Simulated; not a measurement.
# The hydrogen interstitial H_i (bond centre, by N) in GaN (F-43m) at charge −1

One charge state (−1) of a hydrogen interstitial in GaN (F-43m), run in a cell of 54 host atoms with 1 H put in.

Main program and level: unnamed code; plane-wave PAW DFT, r2SCAN and HSE06; relaxation and single points of a defect supercell at fixed charge in a uniform background.

This is a report of a sequence of runs, with most program output left out.

## Step 1: Set-up

The cell holds 55 atoms: 27 Ga, 27 N and 1 H. Its edges and angles: a = 9.542 Å, b = 9.542 Å, c = 9.542 Å, α = 60.0°, β = 60.0°, γ = 60.0°. It derives from GaN (space group F-43m). Nearest the centre at fractional (0.375, 0.542, 0.375): H55 at 0.00 Å, N28 at 0.97 Å, Ga33 at 0.97 Å, N32 at 2.45 Å, N16 at 2.45 Å, Ga45 at 2.45 Å, Ga29 at 2.45 Å, N34 at 2.45 Å. The cell carries charge −1.

As a file:

```xyz
55
Lattice="0.0000 6.7473 6.7473 6.7473 0.0000 6.7473 6.7473 6.7473 0.0000" Properties=species:S:1:pos:R:3 pbc="T T T"
Ga    0.0000    0.0000    0.0000
N     1.1245    1.1245    1.1245
Ga    2.2491    2.2491    0.0000
N     3.3736    3.3736    1.1245
Ga    4.4982    4.4982    0.0000
N     5.6227    5.6227    1.1245
Ga    2.2491    0.0000    2.2491
N     3.3736    1.1245    3.3736
Ga    4.4981    2.2491    2.2491
N     5.6228    3.3736    3.3736
Ga    6.7473    4.4982    2.2491
N     7.8719    5.6227    3.3736
Ga    4.4982    0.0000    4.4982
N     5.6227    1.1245    5.6227
Ga    6.7473    2.2491    4.4982
N     7.8719    3.3736    5.6227
Ga    8.9964    4.4982    4.4982
N    10.1209    5.6227    5.6227
Ga    0.0000    2.2491    2.2491
N     1.1245    3.3736    3.3736
Ga    2.2491    4.4981    2.2491
N     3.3736    5.6228    3.3736
Ga    4.4982    6.7473    2.2491
N     5.6227    7.8719    3.3736
Ga    2.2491    2.2491    4.4981
N     3.3736    3.3736    5.6228
Ga    4.4981    4.4981    4.4981
N     5.6228    5.6228    5.6228
Ga    6.7473    6.7473    4.4981
N     7.8719    7.8719    5.6228
Ga    4.4982    2.2491    6.7473
N     5.6227    3.3736    7.8719
Ga    6.7473    4.4981    6.7473
N     7.8719    5.6228    7.8719
Ga    8.9964    6.7473    6.7473
N    10.1209    7.8719    7.8719
Ga    0.0000    4.4982    4.4982
N     1.1245    5.6227    5.6227
Ga    2.2491    6.7473    4.4982
N     3.3736    7.8719    5.6227
Ga    4.4982    8.9964    4.4982
N     5.6227   10.1209    5.6227
Ga    2.2491    4.4982    6.7473
N     3.3736    5.6227    7.8719
Ga    4.4981    6.7473    6.7473
N     5.6228    7.8719    7.8719
Ga    6.7473    8.9964    6.7473
N     7.8719   10.1209    7.8719
Ga    4.4982    4.4982    8.9964
N     5.6227    5.6227   10.1209
Ga    6.7473    6.7473    8.9964
N     7.8719    7.8719   10.1209
Ga    8.9964    8.9964    8.9964
N    10.1209   10.1209   10.1209
H     6.1850    5.0605    6.1850
```

The host's dielectric constants go in as inputs: 6.00 for the electrons alone, 10.56 with the ions, computed on the host (DFPT, PBEsol).

The cell's shortest repeat is 9.5 Å.

## Step 2: Geometry, r2SCAN

Each atom starts 0.05 Å or so off its site in a random direction: a symmetric start keeps its symmetry, and would miss off-centre moves and Jahn–Teller distortions. Forces are taken on a 2×2×2 shifted mesh. The cell holds 1 electron more than the neutral one, with a uniform background that keeps it neutral on the whole.

Contents of qm1.relax/input.yaml:

```yaml
crystal:
  lattice:
    - [0.0, 2.24909695, 2.24909695]
    - [2.24909695, 0.0, 2.24909695]
    - [2.24909695, 2.24909695, 0.0]
  atoms:
    - { symbol: Ga, position: [0.0, 0.0, 0.0] }
    - { symbol: "N", position: [0.25, 0.25, 0.25] }
  supercell: [3, 3, 3]
  defects: [{ interstitial: { symbol: H, position: [0.375, 0.541667, 0.375] } }]
total_charge: -1
basis:
  ecutwfc: 500
  xc_grid: 2
hamiltonian:
  xc: r2scan
  pseudopotentials: { kind: paw, paw: { folder: soft_1 } }
kpoints:
  mp_grid: { grid: [2, 2, 2], shift: [0.5, 0.5, 0.5] }
scf:
  occupations: { method: fixed }
  max_iter: 60
output:
  forces: true
  charged_corrections:
    epsilon: 6.0
    static_epsilon: 10.56
    defect_position: [0.375, 0.541667, 0.375]
relax:
  f_tol: 0.02
  max_steps: 60
  random_displacement: { amplitude: 0.05, seed: 4795 }
checkpoint:
  write: "../qm1.relax.run"
  compress: false
  write_wavefunctions: true
  write_every: 100000
```

Command:

```bash
$ dft run input.yaml --threads 32 --pin off --max-ram 84787MiB --backend cuda --events-out ev --progress --plain --runs-dir out --max-vram 78GiB
```

Wall time 12 s (1 × NVIDIA GB200 with 32 threads of Arm Neoverse V2, shared host); peak memory 2.3 GiB; 42 s of CPU time.

Step by step:

| step | energy less that of the first step (eV) | largest force component (eV/Å) |
| --- | --- | --- |
| 1 | 0.0000 | 27.9219 |
| 2 | -7.3248 | 10.3041 |
| 3 | -10.2089 | 3.8951 |
| 4 | -11.2547 | 0.8801 |
| 5 | -11.3556 | 0.5227 |
| 6 | -11.3815 | 0.1815 |
| 7 | -11.3915 | 0.0667 |
| 8 | -11.3920 | 0.0174 |
| 9 | -11.3920 | 0.0173 |

The atoms that moved most (Å, from the sites as typed, ahead of the random displacement, the mean shift of all atoms taken out):

| atom | dx | dy | dz | length |
| --- | --- | --- | --- | --- |
| N28 | -0.344 | 0.338 | -0.343 | 0.592 |
| H55 | -0.300 | 0.298 | -0.300 | 0.519 |
| Ga33 | 0.129 | -0.124 | 0.129 | 0.220 |
| N34 | 0.085 | -0.019 | 0.084 | 0.121 |
| N16 | 0.082 | -0.082 | 0.021 | 0.118 |
| N32 | 0.021 | -0.082 | 0.082 | 0.118 |
| Ga27 | -0.068 | -0.009 | -0.068 | 0.096 |
| Ga45 | -0.065 | 0.065 | 0.007 | 0.092 |

The largest force component ends at 0.0173 eV/Å, within the tolerance of 0.02 eV/Å. The energy fell by 11.39 eV, counted from the randomly displaced start.

Neighbours of H55 at the end:

| atom | distance (Å) |
| --- | --- |
| N28 | 1.047 |
| Ga33 | 1.713 |
| Ga29 | 2.230 |
| Ga45 | 2.231 |
| Ga27 | 2.233 |
| N16 | 2.935 |
| N32 | 2.935 |
| N34 | 2.940 |

## Step 3: Single point

This run also reports how far each state near the gap is spread.

Contents of qm1.semi/input.yaml:

```yaml
crystal:
  checkpoint: "../qm1.relax.run"
  host: checkpoint
total_charge: -1
basis:
  ecutwfc: 500
  xc_grid: 2
hamiltonian:
  xc: r2scan
  pseudopotentials: { kind: paw, paw: { folder: soft_1 } }
kpoints:
  mp_grid: { grid: [2, 2, 2], shift: [0.5, 0.5, 0.5] }
scf:
  occupations: { method: fixed }
  max_iter: 60
output:
  forces: true
  charged_corrections:
    epsilon: 6.0
    static_epsilon: 10.56
    defect_position: [0.375, 0.541667, 0.375]
  eigenvalues: true
  eigenstates: { localisation: true }
checkpoint:
  read: "../qm1.relax.run"
  write: "../qm1.semi.run"
  compress: false
  write_wavefunctions: false
  write_every: 100000
```

Wall time 2.7 s (1 × NVIDIA GB200 with 32 threads); peak memory 1.7 GiB.

States next to the filling edge at the first k-point, on the run's own zero (eigenstates.tsv). The participation number counts the atoms that a state is spread over, of 55; bands count from 0.

| spin | band | energy (eV) | occupation | participation | largest share on | share |
| --- | --- | --- | --- | --- | --- | --- |
| both | 238 | 8.737 | 2.00 | 29.7 | N40 | 0.07 |
| both | 239 | 8.934 | 2.00 | 35.6 | N24 | 0.05 |
| both | 240 | 8.937 | 2.00 | 33.2 | N22 | 0.07 |
| both | 241 | 9.351 | 2.00 | 35.3 | N54 | 0.04 |
| both | 242 | 9.385 | 2.00 | 34.8 | N24 | 0.04 |
| both | 243 | 12.079 | 2.00 | 36.6 | H55 | 0.07 |
| both | 244 | 12.908 | 0.00 | 14.7 | Ga33 | 0.16 |
| both | 245 | 13.904 | 0.00 | 51.7 | Ga27 | 0.03 |
| both | 246 | 14.055 | 0.00 | 49.6 | Ga33 | 0.04 |
| both | 247 | 14.082 | 0.00 | 49.7 | Ga7 | 0.03 |
| both | 248 | 14.197 | 0.00 | 48.4 | Ga5 | 0.03 |

Under r2SCAN at the first k-point of a 2×2×2 shifted mesh, the highest filled state is spread over 37 of 55 atoms, and the lowest empty one, 0.83 eV above it, is spread over 15 of 55 atoms.

## Step 4: Levels and charges at this geometry, HSE06

Exact exchange opens the gap and lessens the self-interaction that spreads bound carriers; this run is a single point, since a relaxation would cost many times more. This run also reports how far each state near the gap is spread.

qm1.hybm/input.yaml, as its differences from qm1.semi/input.yaml of step 3:

```diff
@@ -5,6 +5,6 @@
 basis:
-  ecutwfc: 500
+  ecutwfc: 420
   xc_grid: 2
 hamiltonian:
-  xc: r2scan
+  xc: hse06
   pseudopotentials: { kind: paw, paw: { folder: soft_1 } }
@@ -24,4 +24,3 @@
 checkpoint:
-  read: "../qm1.relax.run"
-  write: "../qm1.semi.run"
+  write: "../qm1.hybm.run"
   compress: false
```

Elapsed: 21 s, on 1 × NVIDIA GB200 with 32 threads; peak memory 3.4 GiB.

Under HSE06 at a 2×2×2 shifted mesh the largest force component on this structure is 0.26 eV/Å, so it isn't at rest in these settings.

Under HSE06 at the first k-point of a 2×2×2 shifted mesh, the highest filled state is spread over 23 of 55 atoms, and the lowest empty one, 0.97 eV above it, is spread over 23 of 55 atoms.

From the caveats of place-levels on the HSE06 run of this state at a 2×2×2 shifted mesh, each cut to its opening words:

- charge −1: how wide its charge is, is not read beside other atoms or cores, and a band state would take no correction
- charge −1: a band-filling correction moves a carrier to the host's band edge, which changes its energy by -1.173 eV
- charge −1: the host's ions (past the first shell or, of a walk that freed a part, those that it held) aren't shown at rest: they stand up to 0.110 Å off their sites, 1.75 [...]
- charge −1: the far atoms show a dipole or second moment of the defect's charge, for which the correction takes or leaves out 0.088 eV: further moments aren't read, and [...]
- charge −1: its displacements don't fall off away from the defect: farther atoms stand 0.021 Å off the host's places

## Step 5: Outcome

* charge: −1
* total moment: none, the run has no spin polarisation
* energy gained in the first finished relaxation of this state as set up: 11.39 eV, from the start as set up
* largest displacement from the places given at the start (r2SCAN): 0.59 Å
* neighbours of H55 (r2SCAN): N 1.05, Ga 1.71, Ga 2.23, Ga 2.23, Ga 2.23, N 2.93, N 2.93, N 2.94 Å
* highest filled state at the first k-point (r2SCAN, 2×2×2 shifted mesh): spread over 37 of 55 atoms
* lowest empty state at the first k-point (r2SCAN, 2×2×2 shifted mesh): 0.83 eV above it, spread over 15 of 55 atoms
* highest filled state at the first k-point (HSE06, 2×2×2 shifted mesh): spread over 23 of 55 atoms
* lowest empty state at the first k-point (HSE06, 2×2×2 shifted mesh): 0.97 eV above it, spread over 23 of 55 atoms

What this shows: At charge −1 the cell relaxes by 11.39 eV from its start (a figure that depends in part on that start) in its first finished relaxation; after the last one (r2SCAN) atoms stand up to 0.59 Å from the places given at the start; at the first k-point (r2SCAN, 2×2×2 shifted mesh) the highest filled state is spread over 37 of 55 atoms and the lowest empty one lies 0.83 eV above it. place-levels (HSE06) holds charge −1 at 0 μB, and puts (0/−1) at 3.07 eV (with band filling) (no change of the lowest state) above the valence top, with a gap of 3.00 eV. The energy fell by 11.392 eV from the randomly displaced start; against the sites as typed, N28 ends farthest off, by 0.59 Å, once the mean shift is taken out. Under r2SCAN at a 2×2×2 shifted mesh, the place-levels run that reads this state adds a band-filling term of -1.80 eV, which it does where it finds carriers beyond a band edge of the host. Under HSE06 at a 2×2×2 shifted mesh, the place-levels run that reads this state adds a band-filling term of -1.17 eV, which it does where it finds carriers beyond a band edge of the host. Keep in mind (r2SCAN results): r2SCAN makes the gap too small and tends to spread out bound carriers.

[Logs are printed without paths, hosts, clocks, repeated set-up lines and the standing remarks that a program may print on its own settings, such as how far it seeks lower states.]

[Hosts, paths, dates, database ids (printed as entryN), source tags and the programs' standing remarks are cut or masked in the printed files.]

[A defect's name tells the site on which it was built; relaxed atoms can leave that site.]

[For some hosts the program warned that the k-mesh of the response run may be too coarse for force constants and the static dielectric constant; such warnings are not shown here.]
